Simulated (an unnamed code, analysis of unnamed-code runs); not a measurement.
# Na2WO4 (Fd-3m), nudged elastic band: O_i hop between interstitial places (q = 0)

Aim: the barrier of one jump in Na2WO4 (Fd-3m) at charge 0: O_i hop between interstitial places. The model is a cell of 56 host atoms with 1 O put in; O is the atom that moves.

Method: plane-wave PAW DFT, PBEsol; nudged elastic band between two relaxed defect structures, in the unnamed code.

Report form: the programs' logs are mostly left out.

### Step 1. Starting point

The cell holds 57 atoms: 16 Na, 8 W and 33 O. Its edges and angles: a = 9.109 Å, b = 9.109 Å, c = 9.109 Å, α = 90.0°, β = 90.0°, γ = 90.0°. It derives from Na2WO4 (space group Fd-3m). Nearest the centre at fractional (0.512, 0.512, 0.352): O52 at 1.35 Å, W24 at 1.36 Å, O57 at 1.46 Å, O53 at 1.64 Å, Na16 at 2.53 Å, O31 at 2.64 Å, O26 at 2.64 Å, Na9 at 2.71 Å.

The cell's shortest repeat is 9.1 Å.

### Step 2. Relaxation of the start point, charge 0

A barrier is counted from a minimum, so both ends are relaxed first. Small random displacements break the symmetry of the ideal sites, so that the defect can distort if it gains by it.

q0.start/input.yaml

```yaml
crystal:
  lattice:
    - [9.1091061, 0.0, 0.0]
    - [0.0, 9.1091061, 0.0]
    - [0.0, 0.0, 9.1091061]
  atoms:
    - { symbol: Na, position: [0.125, 0.375, 0.375] }
    - { symbol: Na, position: [0.125, 0.875, 0.875] }
    - { symbol: Na, position: [0.625, 0.375, 0.875] }
    - { symbol: Na, position: [0.625, 0.875, 0.375] }
    - { symbol: Na, position: [0.375, 0.125, 0.375] }
    - { symbol: Na, position: [0.375, 0.625, 0.875] }
    - { symbol: Na, position: [0.875, 0.125, 0.875] }
    - { symbol: Na, position: [0.875, 0.625, 0.375] }
[... 45 atom lines left out ...]
    - { symbol: O, position: [0.38671203, 0.88671203, 0.88671203] }
    - { symbol: O, position: [0.88671203, 0.38671203, 0.88671203] }
    - { symbol: O, position: [0.88671203, 0.88671203, 0.38671203] }
    - { symbol: O, position: [0.625, 0.398085, 0.351915] }
basis:
  ecutwfc: 420
  xc_grid: 2
hamiltonian:
  xc: pbesol
kpoints:
  mp_grid: { grid: [1, 1, 1], shift: [0.25, 0.25, 0.25] }
scf:
  occupations: { method: fixed }
  max_iter: 120
output:
  forces: true
relax:
  f_tol: 0.02
  max_steps: 70
  random_displacement: { amplitude: 0.03, seed: 5264 }
```

On the command line:

```bash
$ dft run input.yaml --threads 4 --pin off --max-ram 14131MiB --backend cpu --events-out ev --progress --plain --runs-dir out
```

Run time: 2.5 min. Hardware: 4 threads of Arm Neoverse V2, shared host; peak memory 1.4 GiB; 9.3 min of CPU time.

Relaxation path:

```tsv
step	energy less that of the first step (eV)	largest force component (eV/Å)
1	0.0000	3.3470
2	-1.4162	0.7557
3	-1.6223	0.5712
4	-1.8725	1.6643
5	-2.2804	1.8827
6	-2.7995	1.7075
7	-3.2860	1.0620
8	-3.4536	1.1954
9	-3.6316	0.9426
10	-3.7944	1.0417
11	-3.8887	0.3572
12	-3.8718	1.1719
13	-3.9123	0.1024
14	-3.9322	0.0534
15	-3.9354	0.0152
```

Relaxation step 12 was tried and not accepted.

The atoms that moved most (Å, from the sites as typed, ahead of the random displacement, the mean shift of all atoms taken out):

```tsv
atom	dx	dy	dz	length
O57	0.078	0.161	-1.323	1.335
O31	-0.036	-0.586	-0.428	0.727
Na16	-0.030	0.204	-0.025	0.207
Na3	-0.029	0.063	-0.162	0.176
O27	0.083	-0.037	0.122	0.152
O39	0.087	-0.084	0.081	0.146
O35	0.079	-0.047	0.089	0.128
O48	0.015	0.097	0.048	0.110
```

Neighbours of O57 at the end:

```tsv
atom	distance (Å)
O31	1.505
W19	1.966
Na16	2.248
Na9	2.508
O52	2.527
O39	2.709
O53	2.855
O35	3.002
W24	3.044
O44	3.046
```

Among the atoms that came to bonding distance: O31–O57 1.51 Å (from 1.99).

This step gave:

* free energy: -124210.2060 eV
* r.m.s. move of the farther half of the atoms: 0.05453 Å
* largest move from the ideal geometry of this structure, a common shift of the far atoms taken out: 1.370 Å

The relaxation gained 3.935 eV and ended with a largest force component of 0.015 eV/Å.

### Step 3. Relaxation of the end point, charge 0

The end point is relaxed in the same cell and settings, so that the two energies compare. Atoms more than 3.2 Å from the middle of the hop start where the first relaxation left them, the nearer ones on or close to their ideal places, with small random displacements.

q0.end/input.yaml

```yaml
crystal:
  lattice:
    - [9.1091061, 0.0, 0.0]
    - [0.0, 9.1091061, 0.0]
    - [0.0, 0.0, 9.1091061]
  atoms:
    - { symbol: Na, position: [0.1265109, 0.37389963, 0.37497734] }
    - { symbol: Na, position: [0.12444767, 0.87587031, 0.87569985] }
[... 6 atom lines left out ...]
    - { symbol: Na, position: [0.375, 0.375, 0.125] }
[... 6 atom lines left out ...]
    - { symbol: Na, position: [0.625, 0.625, 0.125] }
[... 1 atom line left out ...]
    - { symbol: W, position: [0.24947021, 0.75093816, 0.24989252] }
    - { symbol: W, position: [0.75475078, 0.24445779, 0.25613109] }
[... 4 atom lines left out ...]
    - { symbol: W, position: [0.5, 0.5, 0.5] }
[... 1 atom line left out ...]
    - { symbol: O, position: [0.36328797, 0.63671203, 0.13671203] }
[... 4 atom lines left out ...]
    - { symbol: O, position: [0.63671203, 0.36328797, 0.13671203] }
[... 10 atom lines left out ...]
    - { symbol: O, position: [0.38671203, 0.61328797, 0.61328797] }
[... 4 atom lines left out ...]
    - { symbol: O, position: [0.61328797, 0.38671203, 0.61328797] }
[... 4 atom lines left out ...]
    - { symbol: O, position: [0.61328797, 0.61328797, 0.38671203] }
    - { symbol: O, position: [0.38671203, 0.38671203, 0.38671203] }
[... 3 atom lines left out ...]
    - { symbol: O, position: [0.3981, 0.625, 0.3519] }
basis:
  ecutwfc: 420
  xc_grid: 2
hamiltonian:
  xc: pbesol
kpoints:
  mp_grid: { grid: [1, 1, 1], shift: [0.25, 0.25, 0.25] }
scf:
  occupations: { method: fixed }
  max_iter: 120
output:
  forces: true
relax:
  f_tol: 0.02
  max_steps: 70
  random_displacement: { amplitude: 0.01, seed: 5264 }
```

Run time: 2.3 min. Hardware: 4 threads; peak memory 1.4 GiB.

Step by step:

```tsv
step	energy less that of the first step (eV)	largest force component (eV/Å)
1	0.0000	3.6817
2	-1.5475	0.8219
3	-1.8161	1.0575
4	-2.1500	1.5248
5	-2.5400	1.3381
6	-3.1614	1.0588
7	-3.4148	1.3239
8	-3.6043	0.8325
9	-3.8307	1.1348
10	-3.9818	0.6804
11	-4.0114	0.9660
12	-4.1063	0.1546
13	-4.1157	0.0609
14	-4.1170	0.0124
```

The atoms that moved most (Å, from the sites as typed, ahead of the random displacement):

```tsv
atom	dx	dy	dz	length
O57	0.159	0.070	-1.321	1.333
O26	-0.586	-0.034	-0.428	0.726
Na3	0.042	-0.089	0.226	0.247
Na16	0.208	-0.033	-0.023	0.212
Na6	0.093	-0.035	-0.156	0.185
O30	-0.029	0.077	0.125	0.150
O38	-0.080	0.080	0.082	0.140
O34	-0.043	0.076	0.098	0.132
```

Neighbours of O57 at the end:

```tsv
atom	distance (Å)
O26	1.505
W18	1.967
Na16	2.253
Na9	2.500
O52	2.529
O38	2.712
O53	2.855
O34	3.000
W24	3.045
O48	3.051
```

Among the atoms that came to bonding distance: O26–O57 1.51 Å (from 1.99).

Numbers from this step:

```
free energy                                                                                       : -124210.2062 eV
r.m.s. move of the farther half of the atoms                                                      : 0.05534 Å
largest move from the ideal geometry of this structure, a common shift of the far atoms taken out : 1.371 Å
```

The relaxation gained 4.117 eV and ended with a largest force component of 0.012 eV/Å. The end lies within 1 meV of the start.

### Step 4. Nudged elastic band, charge 0

5 movable images are laid between the ends on a pair-potential path, which keeps atoms from colliding in the first guess. Each image feels the true force across the path and a spring force along it. The highest image is set to climb to the top of the path.

This step: plane-wave PAW DFT, PBEsol; nudged elastic band between two relaxed defect structures.

q0.neb/input.yaml

```yaml
crystal:
  lattice:
    - [9.1091061, 0.0, 0.0]
    - [0.0, 9.1091061, 0.0]
    - [0.0, 0.0, 9.1091061]
  atoms:
    - { symbol: Na, position: [0.12647235, 0.37483179, 0.37876459] }
    - { symbol: Na, position: [0.12440913, 0.87680247, 0.8794871] }
    - { symbol: Na, position: [0.62189327, 0.38224756, 0.85752444] }
    - { symbol: Na, position: [0.6262287, 0.87518305, 0.38130032] }
    - { symbol: Na, position: [0.3744041, 0.12567612, 0.37920494] }
    - { symbol: Na, position: [0.37208642, 0.62635149, 0.87825675] }
    - { symbol: Na, position: [0.87275363, 0.12731226, 0.88391807] }
    - { symbol: Na, position: [0.8726131, 0.6209374, 0.37751388] }
    - { symbol: Na, position: [0.37300761, 0.37778865, 0.12687722] }
    - { symbol: Na, position: [0.37534609, 0.8750637, 0.62967717] }
    - { symbol: Na, position: [0.87818009, 0.37323971, 0.62924031] }
    - { symbol: Na, position: [0.8780882, 0.87597149, 0.13182438] }
    - { symbol: Na, position: [0.12618763, 0.12608044, 0.13011241] }
    - { symbol: Na, position: [0.12437358, 0.62533313, 0.62779445] }
    - { symbol: Na, position: [0.62620493, 0.12378973, 0.62997407] }
    - { symbol: Na, position: [0.6218453, 0.64764241, 0.12247457] }
    - { symbol: W, position: [0.24948034, 0.25095083, 0.75294979] }
    - { symbol: W, position: [0.24943167, 0.75187032, 0.25367976] }
    - { symbol: W, position: [0.75471223, 0.24538995, 0.25991834] }
    - { symbol: W, position: [0.74935144, 0.75147561, 0.75334444] }
    - { symbol: W, position: [0.00161839, -0.00171939, 0.50666699] }
    - { symbol: W, position: [-0.0005279, 0.50238653, 0.00236461] }
    - { symbol: W, position: [0.49796599, 0.00500413, 0.00336765] }
    - { symbol: W, position: [0.49790677, 0.50162966, 0.49994097] }
    - { symbol: O, position: [0.36333022, 0.13765309, 0.64001469] }
    - { symbol: O, position: [0.36226533, 0.63952497, 0.13904651] }
    - { symbol: O, position: [0.87255902, 0.13296108, 0.1503257] }
    - { symbol: O, position: [0.8620256, 0.63708664, 0.64065395] }
    - { symbol: O, position: [0.13607763, 0.36413019, 0.63998513] }
    - { symbol: O, position: [0.13602286, 0.86491087, 0.14053723] }
    - { symbol: O, position: [0.63284532, 0.29919513, 0.09003276] }
    - { symbol: O, position: [0.63639556, 0.86482923, 0.64017667] }
    - { symbol: O, position: [0.13643539, 0.13816935, 0.86690316] }
    - { symbol: O, position: [0.1363443, 0.63792569, 0.36640609] }
    - { symbol: O, position: [0.6454856, 0.13184036, 0.37335771] }
    - { symbol: O, position: [0.63449731, 0.63871087, 0.86593174] }
    - { symbol: O, position: [0.36232915, 0.36551315, 0.865318] }
    - { symbol: O, position: [0.36324936, 0.86473272, 0.36702562] }
    - { symbol: O, position: [0.87294855, 0.35439768, 0.37247528] }
    - { symbol: O, position: [0.86193767, 0.86406876, 0.86789599] }
    - { symbol: O, position: [0.38058535, 0.11462395, 0.1161401] }
    - { symbol: O, position: [0.38709973, 0.61162968, 0.61853563] }
    - { symbol: O, position: [0.88838919, 0.11113624, 0.6205515] }
    - { symbol: O, position: [0.8860071, 0.61557723, 0.11552432] }
    - { symbol: O, position: [0.11207931, 0.38886616, 0.11595034] }
    - { symbol: O, position: [0.11526801, 0.88510898, 0.61982387] }
    - { symbol: O, position: [0.61499878, 0.38620878, 0.60727638] }
    - { symbol: O, position: [0.61501161, 0.89768524, 0.1188519] }
    - { symbol: O, position: [0.11537957, 0.11120941, 0.39377519] }
    - { symbol: O, position: [0.11293641, 0.61552709, 0.88911422] }
    - { symbol: O, position: [0.60925663, 0.11383553, 0.88392149] }
    - { symbol: O, position: [0.60919971, 0.62149792, 0.39162894] }
    - { symbol: O, position: [0.38073805, 0.388912, 0.39000668] }
    - { symbol: O, position: [0.38742355, 0.88638874, 0.89314962] }
    - { symbol: O, position: [0.88594451, 0.38913726, 0.8893052] }
    - { symbol: O, position: [0.88845353, 0.88444322, 0.39372726] }
    - { symbol: O, position: [0.63367471, 0.41601353, 0.20689018] }
basis:
  ecutwfc: 420
  xc_grid: 2
hamiltonian:
  xc: pbesol
kpoints:
  mp_grid: { grid: [1, 1, 1], shift: [0.25, 0.25, 0.25] }
scf:
  occupations: { method: fixed }
  max_iter: 120
output:
  forces: true
neb:
  images: 5
  f_tol: 0.04
  climbing: true
  initial_path: idpp
  max_iterations: 45
  order_check: false
  final_atoms:
    - { symbol: Na, position: [0.1248209, 0.37497822, 0.37932791] }
    - { symbol: Na, position: [0.12637907, 0.87377869, 0.88394988] }
[... 6 atom lines left out ...]
    - { symbol: Na, position: [0.37692423, 0.3741842, 0.12714214] }
[... 6 atom lines left out ...]
    - { symbol: Na, position: [0.64683831, 0.62277043, 0.12248297] }
[... 1 atom line left out ...]
    - { symbol: W, position: [0.24429559, 0.75579361, 0.25988632] }
    - { symbol: W, position: [0.75090777, 0.25035044, 0.2538053] }
[... 4 atom lines left out ...]
    - { symbol: W, position: [0.50064213, 0.49870665, 0.50015035] }
[... 1 atom line left out ...]
    - { symbol: O, position: [0.29796325, 0.63431337, 0.08975115] }
[... 4 atom lines left out ...]
    - { symbol: O, position: [0.63854822, 0.36329911, 0.13926955] }
[... 10 atom lines left out ...]
    - { symbol: O, position: [0.38517196, 0.61587626, 0.60736554] }
[... 4 atom lines left out ...]
    - { symbol: O, position: [0.61074031, 0.388053, 0.61878847] }
[... 4 atom lines left out ...]
    - { symbol: O, position: [0.62037955, 0.60993274, 0.39160008] }
    - { symbol: O, position: [0.3879679, 0.38141263, 0.39031647] }
[... 3 atom lines left out ...]
    - { symbol: O, position: [0.41456821, 0.6340859, 0.20682253] }
```

It took 14 min on 4 threads; peak memory 4.5 GiB; 37 min of CPU time.

Images along the path:

```tsv
image	path (Å)	energy (eV)	O57: x, y, z (Å)
0	0.000	0.0000	5.772, 3.790, 1.885
1	0.885	0.6088	5.302, 3.796, 1.595
2	1.771	1.1236	5.026, 4.092, 1.027
3	2.656	2.0732	4.556, 4.564, 1.170
4	3.540	1.1243	4.084, 5.034, 1.028
5	4.424	0.6125	3.788, 5.310, 1.594
6	5.308	-0.0002	3.776, 5.776, 1.884
```

Read from the output:

| Property | Result |
| --- | --- |
| free energy | -124208.1329 eV |
| barrier forward | 2.073 eV |
| barrier backward | 2.073 eV |
| end less start | -1.81e-4 eV |
| hop length | 2.816 Å |

Track of the atom that was set to move:

```tsv
image	x (Å)	y (Å)	z (Å)	nearest neighbour	distance (Å)
0	5.772	3.79	1.885	O	1.505
1	5.302	3.796	1.595	O	1.444
2	5.026	4.092	1.027	O	1.385
3	4.556	4.564	1.17	O	1.809
4	4.084	5.034	1.028	O	1.386
5	3.788	5.31	1.594	O	1.444
6	3.776	5.776	1.884	O	1.505
```

The band met its tolerance of 0.04 eV/Å after 12 iterations, with image 3 on top (the start counts as 0). O57, which moves farthest between the ends, has 1 O at 1.51 Å nearest at the start and 2 O at 1.81 Å and 2 Na at 2.06 Å at the top.

### Step 5. Single point at the start point, PBEsol, denser k-mesh

Three single points on a mesh of more k-points (start, top, end) test the sampling. The start is shown; top and end are run alike.

This step: plane-wave PAW DFT, PBEsol; single point of a defect supercell on a structure of the PBEsol path.

q0.start.mesh/input.yaml

```yaml
crystal:
  lattice:
    - [9.1091061, 0.0, 0.0]
    - [0.0, 9.1091061, 0.0]
    - [0.0, 0.0, 9.1091061]
  atoms:
    - { symbol: Na, position: [0.12647235, 0.37483179, 0.37876459] }
    - { symbol: Na, position: [0.12440913, 0.87680247, 0.8794871] }
[... 6 atom lines left out ...]
    - { symbol: Na, position: [0.37300761, 0.37778865, 0.12687722] }
[... 6 atom lines left out ...]
    - { symbol: Na, position: [0.6218453, 0.64764241, 0.12247457] }
[... 1 atom line left out ...]
    - { symbol: W, position: [0.24943167, 0.75187032, 0.25367976] }
    - { symbol: W, position: [0.75471223, 0.24538995, 0.25991834] }
[... 4 atom lines left out ...]
    - { symbol: W, position: [0.49790677, 0.50162966, 0.49994097] }
[... 1 atom line left out ...]
    - { symbol: O, position: [0.36226533, 0.63952497, 0.13904651] }
[... 4 atom lines left out ...]
    - { symbol: O, position: [0.63284532, 0.29919513, 0.09003276] }
[... 10 atom lines left out ...]
    - { symbol: O, position: [0.38709973, 0.61162968, 0.61853563] }
[... 4 atom lines left out ...]
    - { symbol: O, position: [0.61499878, 0.38620878, 0.60727638] }
[... 4 atom lines left out ...]
    - { symbol: O, position: [0.60919971, 0.62149792, 0.39162894] }
    - { symbol: O, position: [0.38073805, 0.388912, 0.39000668] }
[... 3 atom lines left out ...]
    - { symbol: O, position: [0.63367471, 0.41601353, 0.20689018] }
basis:
  ecutwfc: 420
  xc_grid: 2
hamiltonian:
  xc: pbesol
kpoints:
  mp_grid: { grid: [2, 2, 2], shift: [0.5, 0.5, 0.5] }
scf:
  occupations: { method: fixed }
  max_iter: 120
output:
  forces: true
  eigenvalues: true
checkpoint:
  write: "../q0.start.mesh.run"
  compress: false
  write_wavefunctions: false
  write_every: 100000
```

Run time: 36 s. Hardware: 4 threads; peak memory 3.7 GiB.

Read from the output:

```
free energy : -124210.2096 eV
```

### Step 6. Barrier from single points, PBEsol, denser k-mesh

Analysis of the runs above: barrier from PBEsol single points on the PBEsol path.

It gives:

```
barrier forward  : 2.079 eV
barrier backward : 2.079 eV
end less start   : -1.27e-4 eV
```

This gives 2.079 eV against the band's 2.073 eV (backward 2.079 against 2.073 eV). This mesh holds only the band's own point and its sign variants, so it tests the average over those and no finer sampling.

### Step 7. Single point at the start point, LDA

Three single points with LDA show how much the barrier depends on that choice; lattice and path are kept. The start is shown; top and end are run alike.

This step: plane-wave PAW DFT, LDA; single point of a defect supercell on a structure of the PBEsol path.

q0.start.lda/input.yaml, as its differences from q0.start.mesh/input.yaml of step 5:

```diff
@@ -34,5 +34,5 @@
 hamiltonian:
-  xc: pbesol
+  xc: lda
 kpoints:
-  mp_grid: { grid: [2, 2, 2], shift: [0.5, 0.5, 0.5] }
+  mp_grid: { grid: [1, 1, 1], shift: [0.25, 0.25, 0.25] }
 scf:
@@ -44,3 +44,3 @@
 checkpoint:
-  write: "../q0.start.mesh.run"
+  write: "../q0.start.lda.run"
   compress: false
```

Wall time 9.9 s (4 threads); peak memory 1.3 GiB; 37 s of CPU time.

Read from the output:

```
free energy : -122863.9910 eV
```

### Step 8. Barrier from single points, LDA

Analysis of the runs above: barrier from LDA single points on the PBEsol path.

It gives:

```yaml
barrier_forward: 1.994 eV
barrier_backward: 1.995 eV
end_less_start: -9.70e-6 eV
```

This gives 1.994 eV against the band's 2.073 eV.

### Step 9. Single point at the start point, r2SCAN

Three single points with a meta-GGA, at its higher cutoff of 500 eV, show what it does to the barrier on the path found. The start is shown; top and end are run alike.

This step: plane-wave PAW DFT, r2SCAN; single point of a defect supercell on a structure of the PBEsol path.

q0.start.r2scan/input.yaml, as its differences from q0.start.lda/input.yaml of step 7:

```diff
@@ -31,6 +31,6 @@
 basis:
-  ecutwfc: 420
+  ecutwfc: 500
   xc_grid: 2
 hamiltonian:
-  xc: lda
+  xc: r2scan
 kpoints:
@@ -44,3 +44,3 @@
 checkpoint:
-  write: "../q0.start.lda.run"
+  write: "../q0.start.r2scan.run"
   compress: false
```

Run time: 16 s. Hardware: 4 threads; peak memory 1.9 GiB.

This step gave:

```yaml
free_energy: -125803.1642 eV
```

### Step 10. Barrier from single points, r2SCAN

Analysis of the runs above: barrier from r2SCAN single points on the PBEsol path.

It gives:

| Property | Result |
| --- | --- |
| barrier forward | 2.167 eV |
| barrier backward | 2.167 eV |
| end less start | -1.25e-4 eV |

This gives 2.167 eV against the band's 2.073 eV.

(Continued in part 2 of 2.)

[Logs are printed without paths, hosts, clocks, repeated set-up lines and the standing remarks that a program may print on its own settings, such as how far it seeks lower states.]

[Hosts, paths, dates, database ids (printed as entryN), source tags and the programs' standing remarks are cut or masked in the printed files.]
